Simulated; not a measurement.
# ThCl4 (I4_1/amd):V_Cl-H, thermodynamic levels from a 40-atom cell, part 2 of 2

Aim: at which Fermi levels does V_Cl-H in ThCl4 (I4_1/amd) change its charge? The model is a cell of 40 host atoms with 1 Cl taken out and 1 H put in.

Place-levels on PBEsol runs: charge-transition levels and formation energies with image-charge correction and potential alignment at the atomic sites.

So far. Step 3 (Levels against the band edges, PBEsol): Under PBEsol the gap is 3.72 eV, (+1/0) 0.54 eV.

### Step 4. The same at the relaxations' own k-points

The relaxations' own energies give the levels at their sampling, for comparison.

Contents of levels.relax_mesh.yaml:

```yaml
host:
  run: host.relax.run
  levels_from: { run: edges.relax.run }
states: [q0.relax.run, q0_M2.relax.run, qp1_M1.relax.run]
chemical_potentials:
  Cl:
    energy: -1060.711994
    dataset: "<sha256 of the dataset>"
  H:
    energy: -15.609288
    dataset: "<sha256 of the dataset>"
```

Command:

```
$ dft place-levels levels.relax_mesh.yaml -- --threads 4 --pin off --max-ram 7536MiB
```

Numbers of over 12 decimals in the logs are rounded to 6 here.

What it wrote:

```text
(+1/0) 0.537 eV above the valence edge, 3.183 eV under the conduction edge
formation energy of charge +1: +2.351 eV with the Fermi level at the valence edge
formation energy of charge 0: +2.889 eV with the Fermi level at the valence edge
  edges by pbesol of host.levels_from (edges.relax.run), its mesh sampled to repeats of 35.26 Å (the valence edge +0.105 eV and the conduction edge -0.032 eV from those of the host's own run), gap 3.721 eV; the host is sampled to repeats of 11.29 Å
[... the lines on each state left out ...]
```

It took 0.11 s on 4 threads of Arm Neoverse V1, shared host.

Levels between neighbouring charges, in eV above the valence top:

|  | gap (eV) | (+1/0) |
| --- | --- | --- |
| one point at (¼, ¼, ¼) | 3.72 | 0.54 |
| a 2×2×2 shifted mesh | 3.72 | 0.54 |

Going from one point at (¼, ¼, ¼) to a 2×2×2 shifted mesh moves the levels that carry no band-filling term by up to 0.01 eV and formation energies against the elements by up to 0.00 eV.

### Step 5. place-levels, r2SCAN

r2SCAN on the same structure is run to see how far the result rests on the functional, though not on the errors that semilocal functionals share; the sampling changes too, to one point at (¼, ¼, ¼), so differences hold both changes.

Contents of qp1_M1.r2scan/input.yaml:

```yaml
crystal:
  checkpoint: "../qp1_M1.relax.run"
  host: checkpoint
total_charge: 1
basis:
  ecutwfc: 500
  xc_grid: 2
hamiltonian:
  xc: r2scan
kpoints:
  mp_grid: { grid: [1, 1, 1], shift: [0.25, 0.25, 0.25] }
magnetization:
  spin_polarized: true
  initial_magnetization: 1
  spin_locking: { lock_magnetization: hard }
scf:
  occupations: { method: fermi_dirac, width: 0.01 }
  max_iter: 100
output:
  forces: true
  eigenvalues: true
  charged_corrections:
    epsilon: [4.06, 4.06, 3.65]
    static_epsilon: [11.69, 11.69, 6.61]
    defect_position: [0.620679, 0.30619, 0.69381]
  eigenstates: { localisation: true }
  populations: true
  efg: {}
checkpoint:
  write: "../qp1_M1.r2scan.run"
  compress: false
  write_wavefunctions: false
  write_every: 100000
```

It took 88 s on 4 threads; peak memory 3.6 GiB.

Contents of levels.r2scan.yaml:

```yaml
host:
  run: host.r2scan.run
  levels_from: { run: edges.r2scan.run }
states: [q0.r2scan.run, q0_M2.r2scan.run, qp1_M1.r2scan.run]
geometry_from:
  q0.r2scan.run: q0.relax.run
  q0_M2.r2scan.run: q0_M2.relax.run
  qp1_M1.r2scan.run: qp1_M1.relax.run
  host.r2scan.run: host.relax.run
chemical_potentials:
  Cl:
    energy: -1083.517615
    dataset: "<sha256 of the dataset>"
  H:
    energy: -15.945667
    dataset: "<sha256 of the dataset>"
```

Command:

```
$ dft place-levels levels.r2scan.yaml -- --threads 4 --pin off --max-ram 7536MiB
```

What it wrote:

```text
(+1/0) 0.580 eV above the valence edge, 3.696 eV under the conduction edge
formation energy of charge +1: +2.424 eV with the Fermi level at the valence edge
formation energy of charge 0: +3.005 eV with the Fermi level at the valence edge
  edges by r2scan of host.levels_from (edges.r2scan.run), its mesh sampled to repeats of 35.26 Å (the valence edge +0.103 eV and the conduction edge -0.012 eV from those of the host's own run), gap 4.276 eV; the host is sampled to repeats of 11.29 Å
[... the lines on each state left out ...]
```

Run time: 0.18 s. Hardware: 4 threads.

Under r2SCAN the gap is 4.28 eV, (+1/0) 0.58 eV.

### Step 6. A changed set-up

In this try the input is made faulty on purpose, to show what that does.

Another version of the file is tried.

levels.try0.yaml is levels.point.yaml with these lines changed:

```diff
-  Cl:
-    energy: -1060.711994
-    dataset: "<sha256 of the dataset>"
-  H:
-    energy: -15.609288
-    dataset: "<sha256 of the dataset>"
+  Cl: -1060.711994
+  H: -15.609288
```

Command:

```
$ dft place-levels levels.try0.yaml -- --threads 4 --pin off --max-ram 7536MiB
```

What it wrote:

```text
Error: YAML parse error: error: line 11 column 3: chemical_potentials.H: expected a mapping of `energy` and `dataset` (the content sha256 that the runs behind the energy print of the element's pseudopotential file), got a number
  --> <input>:11:3
   |
 9 |   host.point.run: host.relax.run
10 | chemical_potentials:
11 |   Cl: -1060.711994
   |   ^ chemical_potentials.H: expected a mapping of `energy` and `dataset` (the content sha256 that the runs behind the energy print of the element's pseudopotential file), got a number
12 |   H: -15.609288
13 | epsilon: [4.06, 4.06, 3.65]
   |
```

The change: chemical potentials as bare numbers.

No levels were formed: the file was rejected.

### Step 7. Cost and result

Levels between neighbouring charges, in eV above each run's own valence top:

|  | gap (eV) | (+1/0) | CPU time a state at this stage (restarts are quicker than cold starts) |
| --- | --- | --- | --- |
| PBEsol, 2×2×2 shifted mesh | 3.72 | 0.54 | 7.3 min |
| r2SCAN on PBEsol structures, (¼, ¼, ¼) | 4.28 | 0.58 | 5.5 min |

### Step 8. Summary of results

```json
{"gap of the host": "3.72 eV (PBEsol)", "level (plus 1/0)": "0.54 eV above the valence top", "lowest of the charges placed, just above the valence top (0.02 eV)": "+1", "lowest of the charges placed, just below the conduction bottom (0.02 eV)": "0", "lowest formation energy at mid-gap of the charges run, Cl-rich": "2.89 eV", "lowest formation energy at mid-gap of the charges run, Th-rich": "0.08 eV"}
```

Of the charges placed (0 and +1), the lowest changes at 0.54 eV (+1/0) above the valence top, in a gap of 3.72 eV. Charges above +1 and below 0 were not placed, so these runs say nothing of levels that involve them. States placed: +1 at 1 μB; 0 at 0 μB and 2 μB. Other spin states or structures, where not listed, weren't placed. H is taken at its element; compounds, which aren't counted here, bound the chemical potentials and would shift these formation energies. Going from one point at (¼, ¼, ¼) to a 2×2×2 shifted mesh moves the levels that carry no band-filling term by up to 0.01 eV and formation energies against the elements by up to 0.00 eV. What this leaves open: PBEsol makes the gap too small and tends to spread out bound carriers; where a gas molecule sets a chemical potential or the host's formation energy, its binding is uncorrected; spin–orbit coupling, which can matter with heavy atoms, is left out.

[Logs are printed without paths, hosts, clocks, repeated set-up lines and the standing remarks that a program may print on its own settings, such as how far it seeks lower states.]

[Hosts, paths, dates, database ids (printed as entryN), source tags and the programs' standing remarks are cut or masked in the printed files.]

[Where a table of states has a column of steps, it counts the stored structures, which are thinned; the runs took as many ionic steps or more.]

[A defect's name tells the site on which it was built; relaxed atoms can leave that site.]

[For some hosts the program warned that the k-mesh of the response run may be too coarse for force constants and the static dielectric constant; such warnings are not shown here.]
